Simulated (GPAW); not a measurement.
# Calculated records

```xyz
24
Lattice="-5.478 2.416 2.717 -5.478 -2.416 -2.717 0.000 -4.831 5.434" Properties=species:S:1:pos:R:3 pbc="T T T" subject="Si on a C site in LiC: the Si K absorption edge" method="X-ray absorption from dipole matrix elements to empty bands, plane-wave PAW LDA (and 2 further levels or steps)" program="GPAW 26.7.0" settings_of_one_run="absorber element Si, edge K, core hole XCH, cutoff 450 eV, 3×3×2 k-mesh, smearing width 0.04 eV, charge keyword -1 e, hole distance 6.575 Å, k mesh spectrum 4×4×3, empty bands 135, core width tabulated 0.48 eV" cost="7 runs, 12 min in all on 4 MPI ranks of Arm Neoverse V2, shared host (the runs of this entry)" notes="The mesh is coarse (0.29 Å⁻¹ between points), so small maxima may be mesh ripples." absorber_and_edge="Si K, atom 1 of the ground-state input (counted from 1)" surroundings="1 C at 1.67 Å (terminal; the defect atom itself)" highest_intensity_below_16_ev="0.4 eV above the zero, height 3.59" photon_energy_of_the_zero_with_the_added_terms="1828.0 eV (raw 1842.9 eV; LDA puts this hole about 8 eV below PBE, itself good to a few eV)"
Si   -5.478   -3.328    2.734
C    -7.335   -0.572   -0.034
C    -9.126   -2.972    2.749
C    -5.478    1.704    2.688
C    -1.830   -2.972    2.749
C    -3.621   -0.572   -0.034
C    -5.478   -6.713    2.745
C    -1.803   -1.718    2.758
C    -3.637   -4.150    5.390
C    -5.478   -1.661    2.710
C    -7.319   -4.150    5.390
C    -9.153   -1.718    2.758
Li   -9.104    0.011    1.413
Li   -5.478   -5.234    1.213
Li   -1.852    0.011    1.413
Li   -3.578   -2.259    4.172
Li   -5.478   -0.009    1.449
Li   -7.378   -2.259    4.172
Li   -5.478   -5.230    4.243
Li   -7.358   -2.262    1.277
Li   -9.091   -4.822    3.998
Li   -5.478   -0.009    3.986
Li   -1.865   -4.822    3.998
Li   -3.598   -2.262    1.277
```

[Logs are printed without paths, hosts, clocks, repeated set-up lines and the standing remarks that a program may print on its own settings, such as how far it seeks lower states.]

[Hosts, paths, dates, database ids (printed as entryN), source tags and the programs' standing remarks are cut or masked in the printed files.]

[Lists of maxima count a maximum above −3 eV only where it reaches 4 % of the highest in the window and stands out from its surroundings by 2 % of it (1.5 % where it reaches 55 %); shoulders and weaker maxima are passed over, and of the rest the first, up to two pre-edge ones and the few strongest are named.]
